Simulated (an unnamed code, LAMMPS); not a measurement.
**Glassy 40SiO2-28Al2O3-16Li2O-16SrO (mol %) (85 atoms): cost and accuracy of settings**

One fixed geometry of glassy 40SiO2-28Al2O3-16Li2O-16SrO (mol %) (85 atoms) is solved on a ladder of settings. A setting counts as converged where the r.m.s. difference of forces stays under 1 % of the r.m.s. force.

Program: the unnamed code. Level of theory: Kohn-Sham DFT, PBE, PAW (set soft_2), plane waves. Results are calculated unless marked as measured.

## Step 1: Set-up

The cell holds 85 atoms: 10 Si, 14 Al, 8 Li, 4 Sr and 49 O. Cell: a = 9.775 Å, b = 9.775 Å, c = 9.775 Å, α = 90.0°, β = 90.0°, γ = 90.0°. 85 atoms (10 Si, 14 Al, 8 Li, 4 Sr, 49 O) placed at random at 3.29 g/cm³, melted at 4000 K for 10 ps at fixed volume with the Morse and Coulomb pair potential with partial charges (Pedone, Malavasi, Menziani, Cormack and Segre, J. Phys. Chem. B 110, 11780 (2006)). Quenched from 4000 K to 300 K at 6 K/ps and fixed volume, held 5 ps, then minimised at fixed cell.

Limits known from the start: The quench rate of 6 K/ps is orders of magnitude faster than experiment, which tends to freeze in extra defects. The network of bonds at the start is that of the classical potential that made the cell, and needn't be the one that DFT or experiment would give. Only the Γ point is sampled, in a cell whose shortest periodic width is 10 Å.

## Step 2: How the cell was made

A classical potential supplies the starting structure, since it reaches far longer times than DFT.

This step: classical MD, Morse and Coulomb pair potential with partial charges (Pedone, Malavasi, Menziani, Cormack and Segre, J. Phys. Chem. B 110, 11780 (2006)) (LAMMPS 22 Jul 2025 - Update 4).

Input file in.lmp:

```
# melt-quench of Si10Al14Li8Sr4O49
units metal
atom_style charge
boundary p p p
region box block 0 9.7755 0 9.7755 0 9.7755
create_box 5 box
mass 1 28.0850   # Si
mass 2 26.9815   # Al
mass 3 6.9400   # Li
mass 4 87.6200   # Sr
mass 5 15.9990   # O
create_atoms 1 random 10 433863 NULL overlap 1.5 maxtry 2000
create_atoms 2 random 14 433870 NULL overlap 1.5 maxtry 2000
create_atoms 3 random 8 433877 NULL overlap 1.5 maxtry 2000
create_atoms 4 random 4 433884 NULL overlap 1.5 maxtry 2000
create_atoms 5 random 49 433891 NULL overlap 1.5 maxtry 2000
pair_style hybrid/overlay pedone 5.5 coul/long 8.0
pair_coeff * * coul/long
pair_coeff 1 5 pedone 0.340554 2.006700 2.100000 1   # Si-O
pair_coeff 2 5 pedone 0.361581 1.900442 2.164818 0.9   # Al-O
pair_coeff 3 5 pedone 0.001114 3.429506 2.681360 1   # Li-O
pair_coeff 4 5 pedone 0.019623 1.886000 3.328330 3   # Sr-O
pair_coeff 5 5 pedone 0.042395 1.379316 3.618701 22   # O-O
set type 1 charge 2.4
set type 2 charge 1.8
set type 3 charge 0.6
set type 4 charge 1.2
set type 5 charge -1.2
kspace_style pppm 1.0e-4
neigh_modify delay 0 every 1 check yes
thermo_style custom step time temp pe press density
thermo_modify norm yes
timestep 0.002
thermo 100
# [... 18 lines left out ...]
thermo 1250
fix md all nvt temp 300 300 0.2
run 2500 post no
unfix md
thermo 100
min_style cg
minimize 0 1e-3 2000 20000
write_dump all custom glass.dump id type xs ys zs modify sort id
```

Started as:

```
lmp -in in.lmp -log none -nocite
```

Numbers of over 12 decimals in the logs are rounded to 6 here.

Output:

```text
LAMMPS (22 Jul 2025 - Update 4)
Created orthogonal box = (0 0 0) to (9.7755 9.7755 9.7755)
Created 10 atoms
Created 14 atoms
Created 8 atoms
Created 4 atoms
Created 49 atoms
PPPM initialization ...
  G vector (1/distance) = 0.37555083
  grid = 10 10 10
  estimated relative force accuracy = 7.7488068e-05
   Step          Time           Temp          PotEng         Press         Density
         0   0              0             -4.4344938      707256.52      3.2859537
        81   0.162          0             -12.943582      32683.005      3.2859537
Minimization stats:
[... 37 lines left out ...]
    316250   632.5          311.11238     -13.089246      11530.062      3.2859537
    316833   633.666        248.1133      -13.082259      18969.834      3.2859537
   Step          Time           Temp          PotEng         Press         Density
    316833   633.666        248.1133      -13.082259      18969.834      3.2859537
    316842   633.684        248.1133      -13.123306      8702.0555      3.2859537
Minimization stats:
  Stopping criterion = linesearch alpha is zero
  Energy initial, next-to-last, final =
     -13.0822588657592  -13.1233055861712  -13.1233055861712
  Force two-norm initial, final = 12.162983 0.84791968
  Iterations, force evaluations = 9 53
```

## Step 3: Plane-wave single point

The first run fixes the reference, at a cutoff of 420 eV.

Input file input.yaml:

```yaml
crystal:
  lattice:
    - [9.7755, 0.0, 0.0]
    - [0.0, 9.7755, 0.0]
    - [0.0, 0.0, 9.7755]
  atoms:
    - { symbol: Si, position: [0.47964, 0.70634, 0.64039] }
    - { symbol: Si, position: [0.82579, 0.4031, 0.87714] }
    - { symbol: Si, position: [0.29487, 0.86781, 0.08793] }
    - { symbol: Si, position: [0.69291, 0.94466, 0.99639] }
    - { symbol: Si, position: [0.01832, 0.52428, 0.09274] }
    - { symbol: Si, position: [0.458, 0.08588, 0.47873] }
    - { symbol: Si, position: [0.75624, 0.75731, 0.46924] }
    - { symbol: Si, position: [0.97676, 0.84546, 0.12204] }
    - { symbol: Si, position: [0.11733, 0.70955, 0.76581] }
    - { symbol: Si, position: [0.16376, 0.20431, 0.44424] }
    - { symbol: Al, position: [0.61903, 0.16805, 0.23414] }
    - { symbol: Al, position: [0.33624, 0.53597, 0.88412] }
    - { symbol: Al, position: [0.85341, 0.0668, 0.46928] }
    - { symbol: Al, position: [0.5209, 0.33784, 0.01301] }
    - { symbol: Al, position: [0.18302, 0.24245, 0.84878] }
    - { symbol: Al, position: [0.41631, 0.2761, 0.72095] }
    - { symbol: Al, position: [0.25531, 0.16131, 0.13996] }
    - { symbol: Al, position: [0.92731, 0.29829, 0.62548] }
    - { symbol: Al, position: [0.33305, 0.95224, 0.78088] }
    - { symbol: Al, position: [0.67266, 0.16497, 0.76328] }
    - { symbol: Al, position: [0.50415, 0.38695, 0.42048] }
    - { symbol: Al, position: [0.97718, 0.52429, 0.38739] }
    - { symbol: Al, position: [0.32334, 0.54959, 0.1799] }
    - { symbol: Al, position: [0.24697, 0.52587, 0.50322] }
    - { symbol: Li, position: [0.80709, 0.33991, 0.3408] }
    - { symbol: Li, position: [0.56702, 0.63684, 0.93224] }
    - { symbol: Li, position: [0.46617, 0.75363, 0.35796] }
    - { symbol: Li, position: [0.92637, 0.58968, 0.64739] }
    - { symbol: Li, position: [0.80601, 0.6904, 0.91595] }
    - { symbol: Li, position: [0.6356, 0.93386, 0.65481] }
    - { symbol: Li, position: [0.66693, 0.48654, 0.60826] }
    - { symbol: Li, position: [0.57021, 0.89068, 0.23702] }
    - { symbol: Sr, position: [0.67091, 0.5669, 0.17846] }
    - { symbol: Sr, position: [0.92606, 0.19519, 0.13246] }
    - { symbol: Sr, position: [0.17372, 0.852, 0.43658] }
    - { symbol: Sr, position: [0.96403, 0.00537, 0.78529] }
    - { symbol: O, position: [0.88345, 0.65558, 0.46441] }
    - { symbol: O, position: [0.2184, 0.34658, 0.50411] }
    - { symbol: O, position: [0.65373, 0.79202, 0.0104] }
    - { symbol: O, position: [0.50438, 0.20749, 0.36988] }
    - { symbol: O, position: [0.13778, 0.6025, 0.64174] }
    - { symbol: O, position: [0.1392, 0.16578, 0.99929] }
    - { symbol: O, position: [0.12882, 0.86546, 0.06473] }
    - { symbol: O, position: [0.80544, 0.24181, 0.89278] }
    - { symbol: O, position: [0.66363, 0.44958, 0.41188] }
    - { symbol: O, position: [0.63958, 0.70393, 0.58928] }
    - { symbol: O, position: [0.68137, 0.00251, 0.84282] }
    - { symbol: O, position: [0.96328, 0.44612, 0.95889] }
    - { symbol: O, position: [0.3064, 0.12728, 0.77398] }
    - { symbol: O, position: [0.79998, 0.16624, 0.62573] }
    - { symbol: O, position: [0.62916, 0.03706, 0.11322] }
    - { symbol: O, position: [0.2035, 0.64973, 0.88658] }
    - { symbol: O, position: [0.71601, 0.50441, 0.9329] }
    - { symbol: O, position: [0.29374, 0.09845, 0.48598] }
    - { symbol: O, position: [0.64694, 0.31279, 0.13867] }
    - { symbol: O, position: [0.39294, 0.24181, 0.08073] }
    - { symbol: O, position: [0.1581, 0.21268, 0.2809] }
    - { symbol: O, position: [0.77178, 0.1399, 0.33277] }
    - { symbol: O, position: [0.4684, 0.388, 0.59357] }
    - { symbol: O, position: [0.44648, 0.86212, 0.6806] }
    - { symbol: O, position: [0.30899, 0.99581, 0.18808] }
    - { symbol: O, position: [0.95417, 0.3763, 0.47589] }
    - { symbol: O, position: [0.68149, 0.75764, 0.32865] }
    - { symbol: O, position: [0.43903, 0.50714, 0.03047] }
    - { symbol: O, position: [0.5296, 0.12787, 0.62273] }
    - { symbol: O, position: [0.9318, 0.46049, 0.22029] }
    - { symbol: O, position: [0.97381, 0.89534, 0.27264] }
    - { symbol: O, position: [0.86692, 0.93726, 0.03191] }
    - { symbol: O, position: [0.05032, 0.24875, 0.73778] }
    - { symbol: O, position: [0.80124, 0.90671, 0.52522] }
    - { symbol: O, position: [0.02858, 0.11446, 0.48941] }
    - { symbol: O, position: [0.50386, 0.94982, 0.41597] }
    - { symbol: O, position: [0.95568, 0.68177, 0.09857] }
    - { symbol: O, position: [0.95846, 0.73046, 0.79168] }
    - { symbol: O, position: [0.36411, 0.90294, 0.94744] }
    - { symbol: O, position: [0.34354, 0.73307, 0.17173] }
    - { symbol: O, position: [0.17342, 0.49694, 0.11012] }
    - { symbol: O, position: [0.39957, 0.47576, 0.31439] }
    - { symbol: O, position: [0.14047, 0.58964, 0.36996] }
    - { symbol: O, position: [0.37782, 0.66116, 0.52131] }
    - { symbol: O, position: [0.1769, 0.86169, 0.72541] }
    - { symbol: O, position: [0.45146, 0.61808, 0.7726] }
    - { symbol: O, position: [0.55027, 0.27761, 0.84379] }
    - { symbol: O, position: [0.29326, 0.37902, 0.82302] }
    - { symbol: O, position: [0.83396, 0.42723, 0.71592] }
kpoints:
  mp_grid: { grid: [1, 1, 1] }
hamiltonian:
  xc: pbe
scf:
  occupations: { method: fixed }
output:
  forces: true
  stress: true
  populations: true
  dos:
    method: { smearing: { sigma: 0.1 } }
    de: 0.1
    projected: { site_lists: { Al: [Al], Li: [Li], O: [O], Si: [Si], Sr: [Sr] } }
  eigenvalues: true
  write_density: true
  write_potential: true
  volumetric_format: npy
```

Started as:

```
dft run input.yaml --threads 4 --pin off --max-ram 8192MiB --backend cpu --events-out ev --progress --plain --runs-dir out
```

Output:

```text
Engine: dft, aarch64-unknown-linux-gnu
Pseudopotentials: kind: paw
Pseudopotential: Si, paw, valence charge 4, recommended cutoff 420 eV (normal), Si.paw
Pseudopotential: Al, paw, valence charge 3, recommended cutoff 420 eV (normal), Al.paw
Pseudopotential: Li, paw, valence charge 3, recommended cutoff 420 eV (normal), Li.paw
Pseudopotential: Sr, paw, valence charge 10, recommended cutoff 420 eV (normal), Sr.paw
Pseudopotential: O, paw, valence charge 6, recommended cutoff 420 eV (normal), O.paw
[... 5 lines on functional and potentials left out ...]
Crystal: 85 atoms, lattice volume = 934.151 Å³
Basis set: ecut = 420 eV, 18277 PW (Γ), exchange–correlation on 144×144×144 points (8 copies of the dense FFT grid, shifted against one another)
Bands: 305, of which v1, the nominal top of the filled ones, is band 220 counted from 1 (219 counted from 0)
Symmetry: 1 space group operations
Space group: P1 (ITA 1), of the structure as read, at distance tolerance 9.8e-5 Å
k-points: 1
[... 11 lines on functional and potentials left out ...]
Initial density: superposition of atomic densities (neutral atoms: chi_scale 0, normalization atom), corrected by the library's trained network
Initial wavefunctions: pseudopotential atomic-orbital guess
Functional: x = pbe(κ = 0.804, μ = 0.219515), c = pbe(β = 0.066725)
SCF iter   1: F=—  HF=-57608.412265 eV  |F-HF|=—  |Δ(HF+E_count)|=         —  Δρ=2.05e-3  dr2=3.92e-2  ethr=1.77e-3  ⟨swp⟩=6.0  Hψ=1107  notcnv=0  defer=83
preconditioner: auto → Resta (q_TF=auto, 2.407 Å⁻¹)  ε∞=3.4  [insulator: Δε(μ)=4.097 eV  Ē_g=16.019 eV  n_scr=250 (ndim 8)  ℏωp=24.8 eV  f_vac=0.018  ε∞_Penn≈3.4]
SCF iter   2: F=—  HF=-57608.446191 eV  |F-HF|=—  |Δ(HF+E_count)|=   3.39e-2  Δρ=1.09e-3  dr2=1.02e-2  ethr=8.92e-6  ⟨swp⟩=3.0  Hψ=600  notcnv=0  defer=83
SCF iter   3: F=—  HF=-57608.448506 eV  |F-HF|=—  |Δ(HF+E_count)|=   2.31e-3  Δρ=4.68e-4  dr2=2.37e-3  ethr=2.33e-6  ⟨swp⟩=3.0  Hψ=388  notcnv=0  defer=83
SCF iter   4: F=—  HF=-57608.448783 eV  |F-HF|=—  |Δ(HF+E_count)|=   2.77e-4  Δρ=1.35e-4  dr2=1.66e-4  ethr=5.38e-7  ⟨swp⟩=2.0  Hψ=387  notcnv=0  defer=83
SCF iter   5: F=—  HF=-57608.448748 eV  |F-HF|=—  |Δ(HF+E_count)|=   3.52e-5  Δρ=6.44e-5  dr2=3.67e-5  ethr=3.78e-8  ⟨swp⟩=2.0  Hψ=390  notcnv=0  defer=83
SCF iter   6: F=—  HF=-57608.450712 eV  |F-HF|=—  |Δ(HF+E_count)|=   1.96e-3  Δρ=3.71e-5  dr2=9.83e-6  ethr=8.35e-9  ⟨swp⟩=2.0  Hψ=525  notcnv=0  defer=82
SCF iter   7: F=—  HF=-57608.450711 eV  |F-HF|=—  |Δ(HF+E_count)|=   9.52e-7  Δρ=8.92e-6  dr2=6.31e-7  ethr=2.23e-9  ⟨swp⟩=2.0  Hψ=390  notcnv=0  defer=82
SCF iter   8: F=—  HF=-57608.450712 eV  |F-HF|=—  |Δ(HF+E_count)|=   5.15e-7  Δρ=6.31e-6  dr2=2.91e-7  ethr=1.43e-10  ⟨swp⟩=2.0  Hψ=433  notcnv=0  defer=82
SCF iter   9: F=-57608.450712 eV  HF=-57608.450712 eV  |F-HF|=8.19e-9  |Δ(HF+E_count)|=   3.35e-8  Δρ=1.06e-6  dr2=1.00e-8  ethr=2.27e-11  ⟨swp⟩=20.0  Hψ=3344  notcnv=0
SCF 1 converged in 9 iterations: F = -57608.450712 eV  dr2 = 1.00e-8
  greatest PAW one-centre occupation: 1.000 electrons in one spin orbital (limit 2), on the Li atom at site 25 (counted from 0), in its partial waves of l = 0
SCF converged after 9 iterations
Free energy (F): -57608.450712 eV
Harris-Foulkes:  -57608.450712 eV  (|F-HF|=8.19e-9)
Internal energy: -57608.450712 eV  (E = F + TS)
E sigma→0 (E₀):  -57608.450712 eV
Fermi energy:    5.767687 eV
--- Per-component energies (eV) ---
  E_band       = -1561.275002
  E_kinetic    = 10762.517507
  E_local      = -23157.468760  (includes V_loc(G=0)·N_el)
  E_nonlocal   = 3289.718396
  E_hartree    = 8016.664171
  E_xc         = -5578.820831
  E_vxc        = -6345.125532  (∫ρ·V_xc dr)
  E_paw        = -30411.836960  (= ΣΔE_a)
  E_vpaw       = -2144.367964  (= ΣTr[D̂ρ^β])
  E_aug_tail   = 0.124917  (compensation charges beyond the density's cutoff)
  E_ewald      = -20529.349150
  E_smearing   = -0.000000  (= −TS)
  E_closure    = -0.000000  (closes the sum)
  Σ components = -57608.450712   (vs F -57608.450712, Δ=0.00e0)
--- Forces (eV/Å), atoms counted from 1 ---
  atom   1  Si    -0.73561042     0.68286744     0.22762119
  atom   2  Si     0.32076955    -0.46379940     0.08828530
  atom   3  Si    -1.69130878     0.70193451    -0.27179410
  atom   4  Si     1.23275668     0.26318347     0.53133028
  atom   5  Si    -1.04800930     1.40859465    -0.06422120
  atom   6  Si    -0.06715144     1.47976887    -0.09068013
  atom   7  Si    -0.64093029    -0.31296566     0.11572085
  atom   8  Si     0.99587755    -0.28758072     0.31183108
  atom   9  Si     0.49201757     0.07884982    -0.56834979
  atom  10  Si     1.11266054     0.49042158    -0.07658698
  atom  11  Al    -0.27857331    -0.17063185     0.34556575
  atom  12  Al    -1.03421412     0.89390769    -1.03467198
  atom  13  Al    -0.20769218     0.29008473    -0.34234615
  atom  14  Al    -0.20849547    -0.86255447     0.06780838
[...]
atom  84  O      0.33354003    -0.37094968    -0.50731855
  atom  85  O     -0.03832066     1.24897453    -1.84420051
  max |Σ_I F_I| component: 4.63e-5 eV/Å
--- Stress (GPa, compression-positive) ---
        9.204417       0.435694      -0.231405
        0.435699       9.152151       0.125776
       -0.231395       0.125784      10.391455
  P = ⅓ Tr σ = 9.5827 GPa (95.827 kbar)
--- Band table (eV) ---
  k-point 0: bands = ["-38.7716", "-38.5602", "-38.2312", "-38.1545", [... 289 levels ...], "16.0556", "16.0783", "16.0943", "16.1391", "16.1863", "16.2755", "16.3798", "16.4317", "16.4778", "16.4800", "16.5148", "16.6075"]
--- Löwdin populations: 85 sites ---
  site symbol       q [e]
     0     Si      2.3183
     1     Si      2.3312
     2     Si      2.3065
[...]
84      O      6.9079
  spilling = 0.011209 (of n_electrons = 440.000000)
```

It took 14 s on 4 threads of Arm Neoverse V1, shared host; peak memory 1.2 GiB; 53 s of CPU time.

The run gave:

| Item | Value |
| --- | --- |
| free energy | -57608.4507 eV |
| free energy per atom | -677.7465 eV/atom |
| SCF cycles | 9 |
| pressure | 9.583 GPa |
| r.m.s. force component | 0.831 eV/Å |
| longest force | 3.343 eV/Å |
| Fermi energy | 5.768 eV |
| gap (highest filled to lowest empty level) | 4.09 eV |
| spilling of the projection | 0.01121 |

The r.m.s. force component of 0.83 eV/Å and the pressure of 9.6 GPa set the scale for the differences below.

(Continued in part 2 of 3.)

[Logs are printed without paths, hosts, clocks, repeated set-up lines and the standing remarks that a program may print on its own settings, such as how far it seeks lower states.]

[Hosts, paths, dates, database ids (printed as entryN), source tags and the programs' standing remarks are cut or masked in the printed files.]
